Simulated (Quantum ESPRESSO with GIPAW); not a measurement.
# CH4: from the crystal structure to its NMR spectrum

Wanted: NMR shieldings for each site of CH4.

Calculated with Quantum ESPRESSO with GIPAW 8.0dev (patched build); DFT, PBEsol, plane-wave PAW (pslibrary 1.0.0 recipes), scalar-relativistic, GIPAW; a patched development version of the program.

## Step 1: The starting structure

Symmetry: I-43m, No. 217, cubic system. The conventional cell has a = 4.958 Å, b = 4.958 Å, c = 4.958 Å, α = 90.00°, β = 90.00°, γ = 90.00°. C has 4 H at 1.10 Å nearest. Nearest to H lie 1 C at 1.10 Å. Farther neighbours are not listed.

Structure file:

```cif
data_structure
_symmetry_space_group_name_H-M 'P 1'
_symmetry_Int_Tables_number 1
_cell_length_a 4.2936
_cell_length_b 4.2936
_cell_length_c 4.2936
_cell_angle_alpha 109.471
_cell_angle_beta 109.471
_cell_angle_gamma 109.471
_cell_volume 60.93
loop_
_atom_site_label
_atom_site_type_symbol
_atom_site_fract_x
_atom_site_fract_y
_atom_site_fract_z
_atom_site_occupancy
C1 C 0.00000 0.00000 0.00000 1
H2 H 0.25594 0.25594 0.25594 1
H3 H 0.00000 0.74406 0.00000 1
H4 H 0.74406 0.00000 0.00000 1
H5 H 0.00000 0.00000 0.74406 1
```

The cell is a computed entry of the Materials Project; it need not be the form that is stable at ambient conditions.

This structure had its atoms relaxed beforehand (DFT, PBEsol, plane-wave PAW (pslibrary 1.0.0 recipes), Quantum ESPRESSO with GIPAW), starting from the database entry, since shieldings follow bond lengths closely.

## Step 2: The SCF step

First the ground state. The response equations take the occupied wavefunctions as exact, so conv_thr is set much tighter than for an energy. No empty states are asked for: the response is solved without them. The mesh has a spacing of 0.36 Å⁻¹ at most. The PAW files were made with ld1.x from the pslibrary 1.0.0 recipes, with GIPAW reconstruction switched on.

Input file run_scf.py:

```python
from ase import Atoms
from ase.calculators.espresso import Espresso, EspressoProfile

atoms = Atoms(
    ['C', 'H', 'H', 'H', 'H'],
    cell=[
        [-2.47892468, 2.47892468, 2.47892468],
        [2.47892468, -2.47892468, 2.47892468],
        [2.47892468, 2.47892468, -2.47892468],
    ],
    scaled_positions=[
        [-0.00000000, -0.00000000, -0.00000000],
        [0.25593772, 0.25593772, 0.25593772],
        [-0.00000000, 0.74406228, -0.00000000],
        [0.74406228, -0.00000000, 0.00000000],
        [0.00000000, 0.00000000, 0.74406228],
    ],
    pbc=True,
)
atoms.calc = Espresso(
    profile=EspressoProfile(command='mpirun -np 4 pw.x -nk 4', pseudo_dir='./'),
    pseudopotentials={
        'C': 'C.pbesol-n-kjpaw_psl.1.0.0-gipaw.UPF',
        'H': 'H.pbesol-kjpaw_psl.1.0.0-gipaw.UPF',
    },
    input_data={
        'control': {'calculation': 'scf', 'prefix': 'x', 'outdir': './tmp/'},
        'system': {'ecutwfc': 55, 'ecutrho': 330, 'nbnd': 4},
        'electrons': {'conv_thr': 1.0e-10, 'mixing_beta': 0.7, 'electron_maxstep': 100},
    },
    kpts=(5, 5, 5),
    koffset=(0, 0, 0),
)
print('energy', atoms.get_potential_energy(), 'eV')
```

ASE writes espresso.pwi from it and starts pw.x, whose log goes to espresso.pwo.

Input file espresso.pwi:

```
&CONTROL
   calculation      = 'scf'
   outdir           = './tmp/'
   prefix           = 'x'
   pseudo_dir       = './'
/
&SYSTEM
   nbnd             = 4
   ecutwfc          = 55
   ecutrho          = 330
   ntyp             = 2
   nat              = 5
   ibrav            = 0
/
&ELECTRONS
   electron_maxstep = 100
   conv_thr         = 1e-10
   mixing_beta      = 0.7
/
&IONS
/
&CELL
/
&FCP
/
&RISM
/
ATOMIC_SPECIES
C 12.011 C.pbesol-n-kjpaw_psl.1.0.0-gipaw.UPF
H 1.008 H.pbesol-kjpaw_psl.1.0.0-gipaw.UPF

K_POINTS automatic
5 5 5  0 0 0

CELL_PARAMETERS angstrom
-2.47892468000000 2.47892468000000 2.47892468000000
2.47892468000000 -2.47892468000000 2.47892468000000
2.47892468000000 2.47892468000000 -2.47892468000000

ATOMIC_POSITIONS angstrom
C 0.0000000000 0.0000000000 0.0000000000  
H 0.6344503307 0.6344503307 0.6344503307  
H 1.8444743493 -1.8444743493 1.8444743493  
H -1.8444743493 1.8444743493 1.8444743493  
H 1.8444743493 1.8444743493 -1.8444743493
```

On the command line:

```
$ python run_scf.py
```

Output:

```text
Warning: card &CELL ignored
Warning: card &FCP ignored
Warning: card &RISM ignored

     using ibrav=0 with symmetry is DISCOURAGED, use correct ibrav instead

     bravais-lattice index     =            0
     lattice parameter (alat)  =       8.1138  a.u.
     unit-cell volume          =     411.1938 (a.u.)^3
     number of atoms/cell      =            5
     number of atomic types    =            2
     number of electrons       =         8.00
     number of Kohn-Sham states=            4
     kinetic-energy cutoff     =      55.0000  Ry
     charge density cutoff     =     330.0000  Ry
     scf convergence threshold =      1.0E-10
     mixing beta               =       0.7000
     number of iterations used =            8  plain     mixing
     Exchange-correlation= SLA-PW-PSX-PSC
                           (   1   4  10   8   0   0   0)
[...]
C                 4.00    12.01100     C ( 1.00)
     H                 1.00     1.00800     H ( 1.00)

     24 Sym. Ops. (no inversion) found
[...]
number of k points=    10
[...]
Dense  grid:    41379 G-vectors     FFT dimensions: (  48,  48,  48)

     Smooth grid:    22663 G-vectors     FFT dimensions: (  40,  40,  40)

     Check: negative core charge=   -0.000005

     Initial potential from superposition of free atoms

     starting charge       7.9999, renormalised to       8.0000
     Starting wfcs are    8 randomized atomic wfcs

     Self-consistent Calculation

     iteration #  1     ecut=    55.00 Ry     beta= 0.70
     Davidson diagonalization with overlap
     ethr =  1.00E-02,  avg # of iterations =  2.0

     total energy              =     -22.60862584 Ry
     estimated scf accuracy    <       0.64551728 Ry

     iteration #  2     ecut=    55.00 Ry     beta= 0.70
     Davidson diagonalization with overlap
     ethr =  8.07E-03,  avg # of iterations =  2.0

     total energy              =     -22.78084246 Ry
     estimated scf accuracy    <       0.16395717 Ry

     iteration #  3     ecut=    55.00 Ry     beta= 0.70
     Davidson diagonalization with overlap
     ethr =  2.05E-03,  avg # of iterations =  2.0

     total energy              =     -22.80077534 Ry
     estimated scf accuracy    <       0.00666987 Ry

[...]
total energy              =     -22.80274644 Ry
[...]
iteration # 27     ecut=    55.00 Ry     beta= 0.70
     Davidson diagonalization with overlap
     ethr =  5.06E-11,  avg # of iterations =  2.3

     total energy              =     -22.80274644 Ry
     estimated scf accuracy    <          1.4E-10 Ry

     iteration # 28     ecut=    55.00 Ry     beta= 0.70
     Davidson diagonalization with overlap
     ethr =  1.78E-12,  avg # of iterations =  3.8

     End of self-consistent calculation
     [one-electron energies left out]

!    total energy              =     -22.80274644 Ry
     total all-electron energy =       -80.582046 Ry
     estimated scf accuracy    <          6.7E-11 Ry

     The total energy is the sum of the following terms:
     one-electron contribution =     -13.47901628 Ry
     hartree contribution      =       8.38596265 Ry
     xc contribution           =      -7.33108370 Ry
     ewald contribution        =      -4.49139863 Ry
     one-center paw contrib.   =      -5.88721049 Ry

     convergence has been achieved in  28 iterations
[...]
JOB DONE.
```

Run time: 5.5 s. Hardware: 4 MPI ranks of Arm Neoverse V2, shared host; peak memory 0.32 GiB; 20 s of CPU time.

It converged in 28 cycles to an estimated accuracy of 7e-11 Ry, on 10 irreducible k-points.

## Step 3: Magnetic response

A uniform field breaks periodicity, so gipaw.x applies it as a wave of small q and takes the limit. It solves for the first-order states, builds the induced current and gets the field at each nucleus by Biot–Savart; the PAW spheres add what the smooth waves miss near the nuclei. pawproj makes the reconstruction use the PAW data sets' own projectors.

Input file nmr.in:

```
&inputgipaw
  job = 'nmr'
  prefix = 'x'
  tmp_dir = './tmp/'
  restart_mode = 'from_scratch'
  verbosity = 'low'
  q_gipaw = 0.01
  spline_ps = .true.
  conv_threshold = 1.0d-11
  use_nmr_macroscopic_shape = .false.
  pawproj(1) = .true.
  pawproj(2) = .true.
/
```

On the command line:

```
$ mpirun -np 4 gipaw.x -in nmr.in > nmr.out
```

Output:

```text
[banner, memory and clock lines left out]
[a note of our patched build left out]

     Parallelizing q-star over 1 images

     IMPORTANT: XC functional enforced from input :
     Exchange-correlation= PBESOL
                           (   1   4  10   8   0   0   0)
     Any further DFT definition will be discarded
     Please, verify this is what you really want

     Check: negative core charge=   -0.000005
[...]
projs nearly linearly dependent: l=0  n1,n2= 1, 2  s=  0.99970544
[...]
alpha_pv=     16.2639 eV

     spline_ps is .false., expect some extrapolation errors

     q-space interpolation up to    66.00 Rydberg

     GIPAW job: nmr
     NMR macroscopic correction: no
[...]
Computing the magnetic susceptibility     isolve=0    ethr=  0.1000E-10
     Starting from scratch
     k-point #    1 of    10      pool #  1    cpu time:       0.3
[...]
End of magnetic susceptibility calculation

     f-sum rule (1st term):
            -7.8778         -0.0000         -0.0000
            -0.0000         -7.8778         -0.0000
            -0.0000         -0.0000         -7.8778

     f-sum rule (2nd term):
            -0.0299         -0.0000         -0.0000
            -0.0000         -0.0299         -0.0000
            -0.0000         -0.0000         -0.0299

     f-sum rule (should be    -7.9076):
            -7.9077         -0.0000         -0.0000
            -0.0000         -7.9077         -0.0000
            -0.0000         -0.0000         -7.9077

[... susceptibilities left out ...]
     Contributions to the NMR chemical shifts: -------------------------------

     Macroscopic shape contribution in ppm:                    0.00
             0.0000          0.0000          0.0000
             0.0000          0.0000          0.0000
             0.0000          0.0000          0.0000

     Core contribution in ppm:

     Atom  1  C   pos: (  0.000000  0.000000  0.000000)  core sigma:         199.99
     Atom  2  H   pos: (  0.147766  0.147766  0.147766)  core sigma:           0.00
     Atom  3  H   pos: (  0.429585 -0.429585  0.429585)  core sigma:           0.00
     Atom  4  H   pos: ( -0.429585  0.429585  0.429585)  core sigma:           0.00
     Atom  5  H   pos: (  0.429585  0.429585 -0.429585)  core sigma:           0.00

     Bare contribution in ppm:

     Atom  1  C   pos: (  0.000000  0.000000  0.000000)  bare sigma:          20.40
[...]
Atom  2  H   pos: (  0.147766  0.147766  0.147766)  bare sigma:          25.25
[...]
Atom  3  H   pos: (  0.429585 -0.429585  0.429585)  bare sigma:          25.25
[...]
Atom  4  H   pos: ( -0.429585  0.429585  0.429585)  bare sigma:          25.25
[...]
Atom  5  H   pos: (  0.429585  0.429585 -0.429585)  bare sigma:          25.25
[...]
Diamagnetic contribution in ppm:

     Atom  1  C   pos: (  0.000000  0.000000  0.000000)  dia sigma:           4.82
[...]
Atom  2  H   pos: (  0.147766  0.147766  0.147766)  dia sigma:           1.09
[...]
Atom  3  H   pos: (  0.429585 -0.429585  0.429585)  dia sigma:           1.09
[...]
Atom  4  H   pos: ( -0.429585  0.429585  0.429585)  dia sigma:           1.09
[...]
Atom  5  H   pos: (  0.429585  0.429585 -0.429585)  dia sigma:           1.09
[...]
Paramagnetic contribution in ppm:

     Atom  1  C   pos: (  0.000000  0.000000  0.000000)  para sigma:         -19.70
[...]
Atom  2  H   pos: (  0.147766  0.147766  0.147766)  para sigma:           0.00
[...]
Atom  3  H   pos: (  0.429585 -0.429585  0.429585)  para sigma:           0.00
[...]
Atom  4  H   pos: ( -0.429585  0.429585  0.429585)  para sigma:           0.00
[...]
Atom  5  H   pos: (  0.429585  0.429585 -0.429585)  para sigma:           0.00
[...]
Paramagnetic US occ-occ contribution in ppm:

     Atom  1  C   pos: (  0.000000  0.000000  0.000000)  para_oo sigma:          -0.04
[...]
Atom  2  H   pos: (  0.147766  0.147766  0.147766)  para_oo sigma:           0.00
[...]
Atom  3  H   pos: (  0.429585 -0.429585  0.429585)  para_oo sigma:           0.00
[...]
Atom  4  H   pos: ( -0.429585  0.429585  0.429585)  para_oo sigma:           0.00
[...]
Atom  5  H   pos: (  0.429585  0.429585 -0.429585)  para_oo sigma:           0.00
[...]
Paramagnetic US L_R Q_R contribution in ppm:

     Atom  1  C   pos: (  0.000000  0.000000  0.000000)  para_lq sigma:         -24.58
[...]
Atom  2  H   pos: (  0.147766  0.147766  0.147766)  para_lq sigma:           0.00
[...]
Atom  3  H   pos: (  0.429585 -0.429585  0.429585)  para_lq sigma:           0.00
[...]
Atom  4  H   pos: ( -0.429585  0.429585  0.429585)  para_lq sigma:           0.00
[...]
Atom  5  H   pos: (  0.429585  0.429585 -0.429585)  para_lq sigma:           0.00
[...]
Total NMR chemical shifts in ppm: ---------------------------------------
     (adopting the Simpson convention for anisotropy and asymmetry)-----------

     Atom  1  C   pos: (  0.000000  0.000000  0.000000)  Total sigma:         180.89
           180.8856         -0.0000         -0.0000
            -0.0000        180.8856         -0.0000
            -0.0000         -0.0000        180.8856

     C       1    anisotropy:     -0.00    eta:    0.0000
[...]
Atom  2  H   pos: (  0.147766  0.147766  0.147766)  Total sigma:          26.34
            26.3390          3.2468          3.2468
             3.2468         26.3390          3.2468
             3.2468          3.2468         26.3390

     H       2    anisotropy:      9.74    eta:    0.0000
[...]
Atom  3  H   pos: (  0.429585 -0.429585  0.429585)  Total sigma:          26.34
[... its tensor is left out ...]
     Atom  4  H   pos: ( -0.429585  0.429585  0.429585)  Total sigma:          26.34
[... its tensor is left out ...]
     Atom  5  H   pos: (  0.429585  0.429585 -0.429585)  Total sigma:          26.34
[... its tensor is left out ...]
```

It took 10 s on 4 MPI ranks; peak memory 0.24 GiB; 40 s of CPU time.

The f-sum rule is met to 1.0e-4 of 7.9 (0.001 %). Converged shieldings require that this miss be small, but a small miss does not prove them.

From the symmetric part of each tensor, with principal values σ11 ≤ σ22 ≤ σ33: σ_iso is their mean, the span is σ33 − σ11 and the skew 3(σ_iso − σ22)/span. (gipaw.x prints an anisotropy in another convention.)

```
site  atom no.  atoms in cell  σ_iso (ppm)  span (ppm)  skew
   C         1              1        180.9         0.0     -
   H         2              4        26.34        9.74  1.00
```

The macroscopic shape term is switched off. For a spherical sample the valence susceptibility of this run would add about 4 ppm to every site, a rough estimate, since the susceptibility converges slowly and lacks part of the PAW terms. Differences within the crystal don't depend on it, but shieldings of different compounds can't be compared to better than a few ppm without it.

C sits on cubic site symmetry, where the tensor must be isotropic. An axis of order three or more runs through H, so two principal values coincide and the skew is ±1. In this run the largest span is that of H (site symmetry 3m), with principal values 23.09, 23.09 and 32.83 ppm. On H the most shielded direction lies along its short bond to C.

## Step 4: Sites, surroundings and shifts

A shielding is counted from the bare nucleus and a shift from a reference compound, with the opposite sign. A fitted line does better than one reference, as its slope takes up part of the functional's error. For ¹H and ⁷Li, with little paramagnetic shielding, slope and scatter come mostly from geometry, vibration and the shape term.

To turn shieldings into shifts, lines fitted to measured solids are used. 1H: δ = (29.71 − σ) / 1.204, zero at TMS, fitted to 11 measured values, from Ca(BH4)2, Ca(OH)2, CsH2PO4, LiBH4, LiH, MgH2, NaH, NaOH and NH4H2PO4, with a scatter of 0.61 ppm r.m.s., with σ taken with the shape term of a sphere (4.2 ppm here). Kinds of site that fitted badly were split off after the misses were seen, so the scatter is that of the points kept.

Covalently bonded atoms count as neighbours within 1.18 times the sum of their radii. Otherwise a cation's neighbours lie within 1.2 times its shortest bond (1.3 for large cations, each anion's radius taken off where they differ), and an anion's are the cations that count it.

```
site  atom no.  atoms in cell  surroundings  bonds (Å)  δ_iso (ppm)
   C         1              1           CH4      1.099            -
   H         2              4    bound to C      1.099        -0.72
```

Simulated spectrum, 1H MAS at 62.5 kHz, 11.7 T (498.2 MHz), lines broadened by 0.5 ppm; rigid lattice, with dipolar and J couplings left out: a single narrow line at -0.72 ppm.

## Step 5: What the settings change

Each row names what was changed: another mesh tests the sampling of the zone; another functional shows how far the paramagnetic term hangs on the exchange-correlation form; another cutoff tests the basis.

Changes of σ_iso (ppm) against the run above (PBEsol, cutoffs 55 and 330 Ry, mesh 5×5×5, 60 s). Times are CPU times of pw.x and gipaw.x together, on 4 MPI ranks of Arm Neoverse V2, shared host; on a shared host they are rough.

```
                                      run  CPU time  f-sum miss     C      H
                               mesh 6×6×6      80 s           0  -0.0  -0.00
                                      LDA      53 s      1.0e-4  -0.2  -0.31
cutoffs 45 and 330 Ry (coarse on purpose)      45 s      8.0e-4  +0.1  -0.07
```

The largest move is -0.31 ppm, on H, from LDA.

## Step 6: Results

```json
{
  "1H shift": "-0.72 ppm",
  "13C shielding without shape term": "180.9 ppm"
}
```

What this shows: 1H has one site (bound to C), with isotropic shift -0.72 ppm. Going to mesh 6×6×6 changes no isotropic shielding by more than 0.001 ppm, so the main run is converged in that respect. A higher cutoff was not carried through on these files. The cheaper run with cutoffs 45 and 330 Ry takes about 75 % of the time and is off by 0.069 ppm on H, and by 0.13 ppm at most. The largest change with the functional is 0.3 ppm in absolute shielding; part of that drops out once each functional has its own reference line. Hydrogen's values are less sure: spans of ¹H carry errors of some ppm on PAW files, the bulk susceptibility matters on its narrow scale, and it is treated as a fixed classical nucleus at 0 K. Groups such as CH4 often reorient fast at room temperature, which averages anisotropies and couplings that this rigid-lattice calculation keeps whole. This build of gipaw.x prints that it is not audited and that its numbers are no references by themselves. It also reports spline_ps as false although the input sets it; why was not traced.

[Banner, clock, file and message-heading lines were taken out of the pw.x and gipaw.x logs.]

[Logs are printed without paths, hosts, clocks, repeated set-up lines and the standing remarks that a program may print on its own settings, such as how far it seeks lower states.]

[Hosts, paths, dates, database ids (printed as entryN), source tags and the programs' standing remarks are cut or masked in the printed files.]

[Where no reference line passes its bar on scatter, no shift is given, so a measured shift of this compound may stand uncompared.]
